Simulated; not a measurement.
# Lattice dynamics of Tl (P6_3/mmc, 2 atoms in the cell), part 2 of 2

How does Tl (P6_3/mmc, 2 atoms in the cell) vibrate, and is this structure a minimum?

DFT PBEsol, scalar-relativistic, plane waves, PAW; PAW set soft_1.

So far. Step 3 (Tight relaxation): The forces vanish by symmetry and the pressure is -0.001 GPa, within the tolerances set. The cell now holds 28.61 Å³/atom. Step 4 (Zone-centre response): Before it was imposed, the acoustic sum rule was missed by 5.4e-5 eV/Å². Small misses are needed for a sound result but don't prove that mesh and cutoff are converged. The lowest optical mode is real, 30.4 cm⁻¹. The relaxed cell has a = 3.464, c = 5.508 Å (conventional setting).

**5. The dispersion**

Stability and thermal properties need the whole zone. Linear response on a 3×3×2 q mesh gives force constants as far as a supercell of that size would.

The input, input.yaml:

```yaml
crystal:
  lattice:
    - [3.4635004667, 0.0, 0.0]
    - [-1.7317502334, 2.9994793902, 0.0]
    - [0.0, 0.0, 5.5079275159]
  atoms:
    - { symbol: Tl, position: [0.3333333333, 0.6666666667, 0.25] }
    - { symbol: Tl, position: [0.6666666667, 0.3333333333, 0.75] }
kpoints:
  mp_grid: { grid: [18, 18, 10] }
hamiltonian:
  xc: pbesol
  pseudopotentials: { kind: paw, paw: { folder: soft_1 }, xc_functional: pbe }
scf:
  occupations: { method: methfessel_paxton, width: 0.2 }
output:
  eigenvalues: true
phonons:
  method: dfpt
  qmesh: [3, 3, 2]
  temperatures: { t_max: 1000, t_step: 50 }
  qpath:
    path:
      - [[0.0, 0.0, 0.0], [0.5, 0.0, 0.0], [0.33333333, 0.33333333, 0.0], [0.0, 0.0, 0.0], [0.0, 0.0, 0.5], [0.5, 0.0, 0.5], [0.33333333, 0.33333333, 0.5], [0.0, 0.0, 0.5]]
      - [[0.5, 0.0, 0.5], [0.5, 0.0, 0.0]]
      - [[0.33333333, 0.33333333, 0.5], [0.33333333, 0.33333333, 0.0]]
    npoints: 10
```

Launch:

```
dft run input.yaml --threads 4 --pin off --max-ram 15360MiB --backend cpu --events-out ev --progress --plain --runs-dir out
```

Numbers of over 12 decimals in the logs are rounded to 6 here.

The program printed:

```text
[...]
Crystal: 2 atoms, lattice volume = 57.220 Å³
Basis set: ecut = 420 eV, 1105 PW (Γ), exchange–correlation on 48×48×80 points (8 copies of the dense FFT grid, shifted against one another)
Bands: 17, of which v1, the nominal top of the filled ones, is band 13 counted from 1 (12 counted from 0)
Symmetry: 24 space group operations
k-points: 222 of 3240
[...]
SCF iter   1: F=—  HF=-22595.419187 eV  |F-HF|=—  |Δ(HF+E_count)|=         —  Δρ=1.49e-2  dr2=1.87e-1  ethr=3.10e-3  ⟨swp⟩=5.2  Hψ=17082  notcnv=0
[...]
SCF iter  10: F=-22595.340252 eV  HF=-22595.340252 eV  |F-HF|=3.64e-12  |Δ(HF+E_count)|=  3.64e-12  S|Δr|=    0.00e0  Δρ=2.44e-8  dr2=3.04e-13  ethr=1.00e-12  ⟨swp⟩=5.5  Hψ=14392  notcnv=0
SCF 1 converged in 10 iterations: F = -22595.340252 eV  dr2 = 3.04e-13
[...]
NSCF: frozen V_eff on 222 k-points
[...]
DFPT response loops at q = (0, 0, 0) (fractional): preconditioner auto → Kerker (q_TF=auto, 2.392 Å⁻¹) (partly filled bands, converged f_vac=0.000); β = 1.00, the filter's whole step (`scf.mixing.beta` (0.50) is not read by the response loops under this deck's `scf.mixing.preconditioner`; to damp them name `kerker` or `kerker_dos`, under which they read `scf.mixing.beta`, and type it under 1.00, their step now; both keys bind the ground state too); Broyden in place of MSR1
[...]
SCF converged after 10 iterations
[...]
Free energy (F): -22595.340252 eV
[...]
Internal energy: -22595.339517 eV  (E = F + TS)
E sigma→0 (E₀):  -22595.340069 eV
Entropy (-TS):   -0.000735 eV (-0.367 meV/atom)
Fermi energy:    10.415676 eV
[...]
--- Band table (eV; the first three rows and the last of 222) ---
  k-point 0: bands = [... 9 lower, -0.6171, 0.3533, 5.3537, 7.5692, 18.3180, 18.3180, 20.4102, 20.4102]
  k-point 1: bands = [... 9 lower, -0.6206, 0.4081, 4.8841, 8.1481, 18.3626, 18.3626, 20.3579, 20.3579]
  k-point 2: bands = [... 9 lower, -0.6320, 0.5758, 4.0429, 9.3168, 18.4941, 18.4941, 19.0482, 20.2031]
  k-point 221: bands = [... 9 lower, -0.6066, 6.3178, 6.3178, 9.4705, 9.4705, 10.6009, 10.6009, 18.1134]
--- Phonons (Γ-DFPT): 2 representative perturbations + reference (Σ response iterations 4) ---
  ASR residual: 4.793e-5 → 0.000e0 eV/Å²; symmetrization residual: 2.276e-10 eV/Å²
  ASR residual per site (eV/Å²): 4.79e-5 4.79e-5
  Γ frequencies (cm⁻¹): 0.00 0.00 0.00 30.39 30.39 86.38
--- Phonons (arbitrary-q DFPT): 6 irreducible q on the 3×3×2 mesh ---
  q = [0.0000, 0.0000, 0.0000] (star 1, of the zone-centre solve; hermiticity 8.11e-11, symmetrization 4.06e-11): 0.00 0.00 0.00 30.39 30.39 86.38
  q = [0.0000, 0.0000, -0.5000] (star 1, 2 solved perturbations in 768 linear systems a pass and spin channel, the states on 546 of 3240 k-point pairs; hermiticity 1.71e-8, symmetrization 8.56e-9): 18.05 18.05 18.05 18.05 52.07 52.07
  q = [0.0000, 0.3333, 0.0000] (star 6, 3 solved perturbations on 1026 of 3240 k-point pairs; hermiticity 7.23e-6, symmetrization 2.43e-8): 19.71 29.03 43.14 56.73 65.08 70.68
[...]
sum rule: each row above includes the acoustic sum rule's correction from the zone centre's row sums; it moved no ω² by more than (0.25 cm⁻¹)²
  mesh force constants: q→R imaginary residual 0.00e0; ASR residual 4.793e-5 → 0.000e0 eV/Å²; symmetrization residual 2.220e-15 eV/Å²
  interpolated dispersion: 93 rows × 6 modes
  density of states and harmonic sums: on the 21×21×12 q-mesh, interpolated from the force constants of a 3×3×2 supercell (no non-analytic term)
  largest difference from the sums on the solved wave vectors: F 5.47e-2 eV, S 6.90e-5 and C_V 1.43e-5 eV/K
  zero-point energy: 0.017426 eV/cell   skipped modes (ω ≤ 0): 3   left out of the sums: 9.45e-5 of the cell's modes: C_V's classical limit lies that fraction below 3 k_B per atom; for a crystal, a wire or a layer, F and S can be off by more, and a phonons.interpolated_qmesh denser along its periods is the remedy for the sampling
```

Run time: 3.3 min. Hardware: 4 threads of Arm Neoverse V2, shared host; peak memory 2.3 GiB.

Numbers from this step:

```yaml
sum_rule_residual_before_enforcement: 4.79e-5 eV/Å²
lowest_frequency_on_the_path: 0 cm⁻¹
highest_frequency_on_the_path_or_at_a_solved_wavevector: 86.4 cm⁻¹
mean_frequency: 46.9 cm⁻¹
debye_temperature_second_moment: 94 K
logarithmic_mean_frequency: 42.7 cm⁻¹
lowest_mode_on_the_q_mesh_acoustic_modes_at_gamma_apart: 18.05 cm⁻¹
zero_point_energy_per_atom: 8.71 meV
heat_capacity_at_300_k: 24.82 J/(mol atoms K)
vibrational_entropy_at_300_k: 64.58 J/(mol atoms K)
```

Frequencies (cm⁻¹) solved at each irreducible wavevector; negative means imaginary. Frequencies by wavevector, by row:

```
q in reciprocal lattice units  star  mode 1  mode 2  mode 3  mode 4  mode 5  mode 6
                        0 0 0     1       0       0       0    30.4    30.4    86.4
                     0 0 -0.5     1    18.1    18.1    18.1    18.1    52.1    52.1
                   0 0.3333 0     6    19.7      29    43.1    56.7    65.1    70.7
                0 0.3333 -0.5     6    31.6    31.6      38      38    71.3    71.3
              0.3333 0.3333 0     2    47.8    47.8    48.2    61.6    61.6    65.8
           0.3333 0.3333 -0.5     2    27.3    27.3    56.1    56.1    73.7    73.7
```

Interpolated from a 3×3×2 q mesh. Phonon branches along the path, in cm⁻¹:

```
    point  branch 1  branch 2  branch 3  branch 4  branch 5  branch 6
        Γ         0         0         0        30        30        86
  halfway        15        23        39        46        56        77
        M        24        37        47        62        66        74
  halfway        37        39        54        58        64        71
        K        48        48        48        62        62        66
  halfway        26        26        38        55        56        74
        Γ         0         0         0        30        30        86
  halfway         8         8        24        27        27        76
        A        18        18        18        18        52        52
  halfway        28        28        36        36        64        64
        L        35        35        38        38        78        78
  halfway        30        30        48        48        76        76
        H        27        27        56        56        74        74
  halfway        29        29        40        40        67        67
        A        18        18        18        18        52        52
jump to L        35        35        38        38        78        78
  halfway        27        34        44        52        72        78
        M        24        37        47        62        66        74
jump to H        27        27        56        56        74        74
  halfway        36        36        50        63        69        69
        K        48        48        48        62        62        66
```

The phonon branches as a text plot (rows in cm⁻¹):

```
     85 |***                ****
     81 |   *              *
     77 |                 *     *         ***            ***
     74 |    *  ***                     **   *****       *  **
     70 |     **   *     *             *          *       *   *
     67 |     ****  *****        *                 *       **  **
     63 |    * **********             *             *       * ***
     59 |     *   * * ** *                           *       *
     56 |          *              *  *        ***     *    *
     52 |    *    * * **  *        **        *   *     ** *  **
     49 |   *   **   *  * *                                 *  **
     45 |     **    * *  * *      *         *     *      ***
     41 |  * *     *  **                   *             *     *
     38 | * *   ***    **  **          ****        *        *
     34 |  *   *  *     * * **   *    *  ***        *    ***  *
     31 |***  *          * * ***     * **   **    ** *   *   *
     27 |    *                  *     *       ****  * *   *
     23 |      ***          *   **  **               *     **
     20 | * ***           *       ***                 ***
     16 |  *               *      *
     13 |   *              ***   *
      9 |***                *  **
      5 |**                  *
      2 |*                    **
         Γ      M    K        Γ   A       L    H       A|L M|H  K
```

Tetrahedra on a 21×21×12 mesh, mean over bins of 1 cm-1. Interpolated from a 3×3×2 q mesh. Table of phonon density of states by wavenumber; read off at these points:

wavenumber (cm⁻¹), phonon density of states (1/cm⁻¹/cell) and a bar:
```
      0.5      0.000 
      3.5      0.002 
      6.5      0.006 #
      9.5      0.012 ##
     12.5      0.019 ###
     15.5      0.028 #####
     18.5      0.041 #######
     21.5      0.058 ##########
     24.5      0.091 ################
     27.5      0.163 ############################
     30.5      0.127 ######################
     33.5      0.127 ######################
     36.5      0.111 ###################
     39.5      0.101 #################
     42.5      0.101 #################
     44.5      0.105 ##################
     47.5      0.100 #################
     50.5      0.082 ##############
     53.5      0.070 ############
     56.5      0.069 ############
     57.5      0.081 ##############
     59.5      0.064 ###########
     62.5      0.047 ########
     64.5      0.090 ###############
     65.5      0.079 ##############
     68.5      0.082 ##############
     71.5      0.133 #######################
     73.5      0.174 ##############################
     74.5      0.139 ########################
     77.5      0.057 ##########
     80.5      0.010 ##
     83.5      0.006 #
     86.5      0.000
```

Second derivatives of the energy by pair, one row for each kind of neighbour of each atom listed. Each entry sums the pair over the periodic images of the supercell that the q mesh stands for, and in a polar crystal it holds the long-range dipole part too. Force constants by pair, by row:

```
atom  neighbour  distance (Å)  third of the trace (eV/Å²)  along the pair's line (eV/Å²)
 Tl1     itself             0                        1.91                              –
 Tl1         Tl         3.403                     -0.1824                        -0.7273
 Tl1         Tl         3.464                     -0.1491                        -0.5938
 Tl1         Tl         4.856                     -0.0016                         0.0097
 Tl1         Tl         5.508                       0.041                         0.0618
 Tl1         Tl         5.964                     -0.0104                        -0.0112
 Tl1         Tl         5.999                     -0.0054                          0.017
 Tl1         Tl         6.506                       0.017                         0.0382
 Tl2     itself             0                        1.91                              –
 Tl2         Tl         3.403                     -0.1824                        -0.7273
 Tl2         Tl         3.464                     -0.1491                        -0.5938
 Tl2         Tl         4.856                     -0.0016                         0.0097
 Tl2         Tl         5.508                       0.041                         0.0618
 Tl2         Tl         5.964                     -0.0104                        -0.0112
 Tl2         Tl         5.999                     -0.0054                          0.017
 Tl2         Tl         6.506                       0.017                         0.0382
```

Harmonic thermodynamic functions per atom, from the density of states. Interpolated from a 3×3×2 q mesh. Thermodynamic functions, by row:

```
T (K)  F_vib (meV/atom)  S (J/mol-atom/K)  C_V (J/mol-atom/K)
    0              8.71                 0                   0
   50              3.75             21.86               21.17
  100            -12.06             37.65               23.89
  200            -60.79             54.54               24.67
  300            -122.9             64.58               24.82
  400            -193.7             71.73               24.87
  500              -271             77.28                24.9
  600            -353.5             81.82               24.91
  700            -440.4             85.66               24.92
  800            -530.9             88.99               24.92
  900            -624.7             91.92               24.93
 1000            -721.3             94.55               24.93
```

Harmonic mean-square displacement, third of the trace. Interpolated from a 3×3×2 q mesh. Mean square displacements, by row:

```
T (K)  Tl1 U_eq (Å²)  Tl2 U_eq (Å²)
    0        0.00219        0.00219
  100        0.01182        0.01182
  300        0.03494        0.03494
  600        0.06979        0.06979
```

Symmetry leaves 6 wavevectors to solve. The lowest mode among them, the acoustic zeros apart, lies at q = (0, 0, -0.5) and is real, 18.1 cm⁻¹.

**6. Summary of results**

| Property | Result |
| --- | --- |
| space group after relaxation (within 0.01 Å) | P6_3/mmc |
| volume per atom | 28.6 Å³ |
| electronic character | no gap on this mesh |
| highest optical mode at the zone centre (no LO-TO term) | 86.4 cm⁻¹ |
| lowest optical zone-centre mode | 30.4 cm⁻¹ |
| lowest mode on the q mesh (acoustic modes at Γ apart) | 18.1 cm⁻¹ |
| highest frequency on the path or at a solved wavevector | 86.4 cm⁻¹ |
| zero-point energy per atom | 8.71 meV |
| heat capacity at 300 K | 24.8 J/(mol atoms K) |
| vibrational entropy at 300 K | 64.6 J/(mol atoms K) |
| Debye temperature (second moment) | 94 K |
| imaginary modes on the 3×3×2 q mesh | none |

In words: The structure is a minimum as far as tested: no mode is imaginary at the 6 irreducible wavevectors of the 3×3×2 mesh, and the softest away from the acoustic zeros lies at 18 cm⁻¹. The optical modes at Γ span 30 to 86 cm⁻¹. With no gap, or one that is small against the smearing, the frequencies hang on the k mesh and the smearing, most of all near Kohn anomalies. Spin-orbit coupling is left out, which can matter for the heavy elements here. The PAW files were made for PBE and serve the other functionals too. A phonon run warned that its eigensolver left some bands unconverged in a pass. These are harmonic frequencies at zero temperature: anharmonic shifts, linewidths and thermal expansion are left out.

[Logs are printed without paths, hosts, clocks, repeated set-up lines and the standing remarks that a program may print on its own settings, such as how far it seeks lower states.]

[Hosts, paths, dates, database ids (printed as entryN), source tags and the programs' standing remarks are cut or masked in the printed files.]
